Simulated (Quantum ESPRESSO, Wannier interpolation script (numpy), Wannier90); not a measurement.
# Strain and the Hall conductivities of MoP, part 2 of 2

Aim: follow the Hall conductivities of MoP as the cell is strained.

Quantum ESPRESSO and Wannier90; PBE, plane waves, spinors with spin–orbit coupling; Wannier interpolation.

So far. Step 6 (Sums over the zone): On the meshes from coarse to fine the spin Hall component z:xy at 300 K reads 260, 255 and 255 (hbar/e) S/cm. The last step changes it by under 1 %, so at the Fermi energy the sum has settled for this model. Step 7 (SCF on spinors, Quantum ESPRESSO): The run, held to time reversal, converged; its Fermi energy lies at 19.27 eV on this program's zero.

## (9) Interpolation on dense meshes

Level of this step: Wannier interpolation of PBE plane-wave DFT on spinors with spin-orbit coupling, PseudoDojo norm-conserving fully relativistic potentials; rigid bands, intrinsic parts (Wannier interpolation script (numpy)).

The same sums are made on Wannier90's model.

Contents of berry.in:

```
seed = w
model = wannier90
reduce_mesh = true
fermi_energy = 19.26828
temperature = 300
threads = 4
electrons = 11
meshes = 30 30 30  60 60 60  90 90 90
outer_window = 4.5 53.49
frozen_window = 4.5 22.27
broadening = 0.05
plane = -0.5 -0.0 -0.5  1 0 0  0 0 1
plane_points = 61
node_window = 0.2
node_mesh = 14
```

Launch:

```console
> python berry.py berry.in
```

Log:

```text
Wannier interpolation of Berry-phase quantities

 bands 54, functions 26, k-points 125 (5 5 5), neighbours 8
 states in the outer window: 50 to 52; frozen: 14 to 16
 subspace: Omega_I = 23.6016 A^2 [...]; least singular value of the projections 9.70e-02; [...]; share on the trial orbitals 0.9425
 total spread 30.6166 A^2
   n      centre (A)                     spread (A^2)
   1    0.1910    0.5947    0.0557     1.3379
   2    0.1990    0.6150    0.0387     1.3495
   3   -0.1927    0.3324   -0.6708     1.3466
   4   -0.1529    0.2472   -0.7358     1.3821
   5   -0.5361    0.4149    0.2646     1.3428
   6   -0.5583    0.4248    0.2246     1.3568
[...]
sums are averaged over 24 operations of the point group (12 with time reversal)
 Fermi level of the model for 11 electrons at 300 K: 19.1747 eV (-94 meV from the typed one)
 model ready after 5 s

 anomalous Hall conductivity at the Fermi level (S/cm)
   mesh            T = 0: yz          zx          xy    |  T: yz          zx          xy       seconds   points summed
   30   30   30          0.0         0.0         0.0  |         0.0         0.0         0.0       8.5     27000
   60   60   60          0.0         0.0         0.0  |         0.0         0.0         0.0       5.5     16625
   90   90   90          0.0         0.0         0.0  |         0.0         0.0         0.0      14.4     46250
 mesh 30 30 30: spin Hall z:xy x:yz y:zx     237.7     239.5      51.4; orbital    2167.1    2748.5    3582.4; Nernst   0.000   0.000   0.000
 mesh 60 60 60: spin Hall z:xy x:yz y:zx     248.1     241.6      84.7; orbital    2153.0    2748.9    3586.6; Nernst   0.000   0.000   0.000
 mesh 90 90 90: spin Hall z:xy x:yz y:zx     250.1     246.6      86.1; orbital    2154.1    2748.8    3586.4; Nernst   0.000   0.000   0.000
 largest part removed by the averaging on the shifted mesh 30 30 30 (noise of model and mesh): ahc 0, shc 17, ohc 21

 at the Fermi level, T = 300 K: states below 11.000, density of states 0.677 /eV a cell
[...]
plasma energies xx yy zz (eV):    5.564    5.564    6.462
[...]
spin Hall conductivity ((hbar/e) S/cm); rows current, columns field
   x         0.0        0.0        0.0
             0.0        0.0      246.6
             0.0      -86.1        0.0
   y         0.0        0.0     -246.6
             0.0        0.0        0.0
            86.1        0.0        0.0
   z         0.0      250.1        0.0
          -250.1        0.0        0.0
             0.0        0.0        0.0
 orbital (atom-centred) Hall conductivity ((hbar/e) S/cm); rows current, columns field
   x         0.0        0.0        0.0
             0.0        0.0     2748.8
             0.0    -3586.4        0.0
   y         0.0        0.0    -2748.8
             0.0        0.0        0.0
          3586.4        0.0        0.0
   z         0.0     2154.1        0.0
         -2154.1        0.0        0.0
             0.0        0.0        0.0
[...]
curvature map on 61 x 61 points: largest |Omega| x y z (A^2)      825.2      608.6      226.2

 touching points of neighbouring bands within 0.2 eV: 7 found (1 s; the search isn't exhaustive)
    k (fractional)              lower band  E-EF (eV)  Chern number
  -0.2000   0.0000   0.0000       11       0.044 line or unresolved
   0.0000  -0.2000   0.0000       11       0.044 line or unresolved
   0.2000   0.0000   0.0000       11       0.044 line or unresolved
   0.0000   0.2000   0.0000       11       0.044 line or unresolved
   0.2000  -0.2000   0.0000       11       0.044 line or unresolved
  -0.2000   0.2000   0.0000       11       0.044 line or unresolved
  -0.2130   0.2121   0.0001       11       0.014 line or unresolved

 done after 38 s
```

Elapsed: 38 s, on 4 threads of Arm Neoverse V2, shared host; peak memory 0.35 GiB.

Counting electrons on the dense mesh moves the Fermi energy by -94 meV from the typed one; the mesh and smearing of the self-consistent run and the miss of the model all enter. All sums of the script use the moved value.

The model follows the run's bands within 1.5 eV of the Fermi energy to 15 meV r.m.s. and 63 meV at worst, inside the 50 and 400 meV that were set as limits.

On the meshes from coarse to fine the spin Hall component z:xy at 300 K reads 238, 248 and 250 (hbar/e) S/cm. The last step changes it by under 1 %, so at the Fermi energy the sum has settled for this model.

## (10) The other members

The remaining members follow the same steps, on meshes that follow the cell. Their meshes and the values on the three meshes of the zone sum are listed; a run whose values don't stand shows the reason.

```csv
run,SCF mesh,Wannier mesh,finest sum,spin Hall value on the three meshes
volume strain -0.060,8×8×7,5×5×5,90×90×90,"262, 257, 257"
volume strain -0.040,8×8×7,5×5×4,95×95×76,"260, 252, 253"
volume strain -0.020,8×8×7,5×5×4,95×95×76,"262, 242, 239"
volume strain +0.020,7×7×7,5×5×4,90×90×72,"265, 261, 260"
volume strain +0.040,7×7×7,5×5×4,90×90×72,"264, 267, 264"
volume strain +0.060,7×7×7,5×5×4,90×90×72,"282, 273, 276"
volume strain +0.080,7×7×6,5×5×4,90×90×72,"286, 282, 280"
```

## (11) The runs together

```csv
run,spin Hall conductivity ((hbar/e) S/cm),"miss along the path near the Fermi energy, r.m.s. (eV)"
unstrained,255,0.0158
volume strain -0.080,250,0.0152
volume strain -0.060,257,0.0171
volume strain -0.040,253,0.0174
volume strain -0.020,239,0.0159
volume strain +0.020,260,0.0141
volume strain +0.040,264,0.0149
volume strain +0.060,276,0.0134
volume strain +0.080,280,0.0131
```

The runs together, line x:yz. Spin Hall conductivity, x:yz against shift of the Fermi energy, zero at the neutral filling; values in (hbar/e) S/cm:

```csv
shift of the Fermi energy (eV),unstrained,volume strain -0.080,volume strain -0.060,volume strain -0.040,volume strain -0.020,volume strain +0.020
-1.50,-141,-312,-285,-223,-185,-120
-1.40,-255,-365,-368,-344,-342,-211
-1.25,-387,-388,-436,-452,-472,-371
-1.15,-416,-175,-304,-409,-471,-416
-1.00,-164,123,18.9,-84.4,-191,-233
-0.90,108,255,224,157,94.7,58.3
-0.80,246,294,278,231,197,221
-0.65,300,355,348,286,257,289
-0.55,350,392,390,327,312,336
-0.40,378,381,397,347,369,377
-0.30,338,343,356,314,343,337
-0.20,297,300,296,270,283,293
-0.05,248,261,254,234,228,246
0.00,236,247,239,228,216,235
0.05,222,241,230,215,203,221
0.20,196,215,202,193,167,198
0.30,184,195,182,182,147,191
0.40,186,183,168,183,135,191
0.55,161,174,154,178,114,157
0.65,85.9,148,109,132,54.5,78.1
0.80,21.9,61.2,-13.8,48.9,-30,33.1
0.90,5.7,26.1,-59.7,41.8,-14,23
1.00,-7.2,-5.7,-89.9,56,10.9,5.2
1.15,-44,-23.7,-137,42.2,24.7,-32.9
1.25,-57.4,-56.4,-185,33.4,11.6,-26.7
1.40,9.6,-74.3,-185,36.8,17.2,8.4
1.50,-22.2,-5.1,-139,17.4,30.6,-36.7
```

The three components z:xy, x:yz and y:zx, in (ħ/e) S/cm:

```csv
run,z:xy,x:yz,y:zx
unstrained,255,236,91
volume strain -0.080,250,247,86
volume strain -0.060,257,239,88
volume strain -0.040,253,228,90
volume strain -0.020,239,216,152
volume strain +0.020,260,235,89
volume strain +0.040,264,231,104
volume strain +0.060,276,229,88
volume strain +0.080,280,229,91
```

## (12) A law for the trend

If no state crosses the Fermi energy abruptly, the value should move smoothly with the strain ε, and a parabola σ = c0 + c1 ε + c2 ε² should hold the slope and its change. Runs flagged as in doubt, or whose last mesh step exceeds 10 %, are not used. The run “volume strain -0.060” is left out of the fit.

```csv
ε,computed ((hbar/e) S/cm),fit,residual
-0.080,250,250,0
-0.040,253,248,5
-0.020,239,249,-10
0.000,255,253,2
0.020,260,258,2
0.040,264,264,0
0.060,276,273,3
0.080,280,283,-3
```

Least squares gives c0 = 252.6, c1 = 205.9 and c2 = 2134 (hbar/e) S/cm, with an r.m.s. residual of 4.5. At ε = -0.060 the fit gives (252.6) + (205.9) × (-0.060) + (2134) × (-0.060)² = 248, and the run left out has 257.

## (13) Summary of results

```json
{"spin Hall conductivity z:xy, unstrained": "255 (hbar/e) S/cm", "spin Hall conductivity z:xy, volume strain -0.080": "250 (hbar/e) S/cm", "spin Hall conductivity z:xy, volume strain -0.060": "257 (hbar/e) S/cm", "spin Hall conductivity z:xy, volume strain -0.040": "253 (hbar/e) S/cm", "spin Hall conductivity z:xy, volume strain -0.020": "239 (hbar/e) S/cm", "spin Hall conductivity z:xy, volume strain +0.020": "260 (hbar/e) S/cm", "spin Hall conductivity z:xy, volume strain +0.040": "264 (hbar/e) S/cm", "spin Hall conductivity z:xy, volume strain +0.060": "276 (hbar/e) S/cm", "spin Hall conductivity z:xy, volume strain +0.080": "280 (hbar/e) S/cm"}
```

The component that moves most, y:zx, spans 86 to 152 (ħ/e) S/cm over the 9 runs whose values stand, and z:xy spans 239 to 280. Atoms moved with the cell and were not relaxed. The residuals aren't small against the spread, which can be noise of the meshes and models or real steps; the runs don't tell which. The fit misses the run left out by 9 (hbar/e) S/cm, against a spread of 41 over the series. All runs share the errors of the recipe, which such a test can't show. Only the intrinsic part is computed; wherever there are carriers, scattering adds side-jump and skew parts of either sign.

[Logs and program files are shortened in this print: banners, set-up blocks, solver, clock and traceback lines can be left out without a mark of their own.]

[Logs are printed without paths, hosts, clocks, repeated set-up lines and the standing remarks that a program may print on its own settings, such as how far it seeks lower states.]

[Hosts, paths, dates, database ids (printed as entryN), source tags and the programs' standing remarks are cut or masked in the printed files.]

[Where a cell is said to come from a database of computed structures, the database is the Materials Project.]

[Lattice constants of own cells that a recipe calls measured were typed without a cited source.]

[This study's Quantum ESPRESSO runs used version 7.5.]
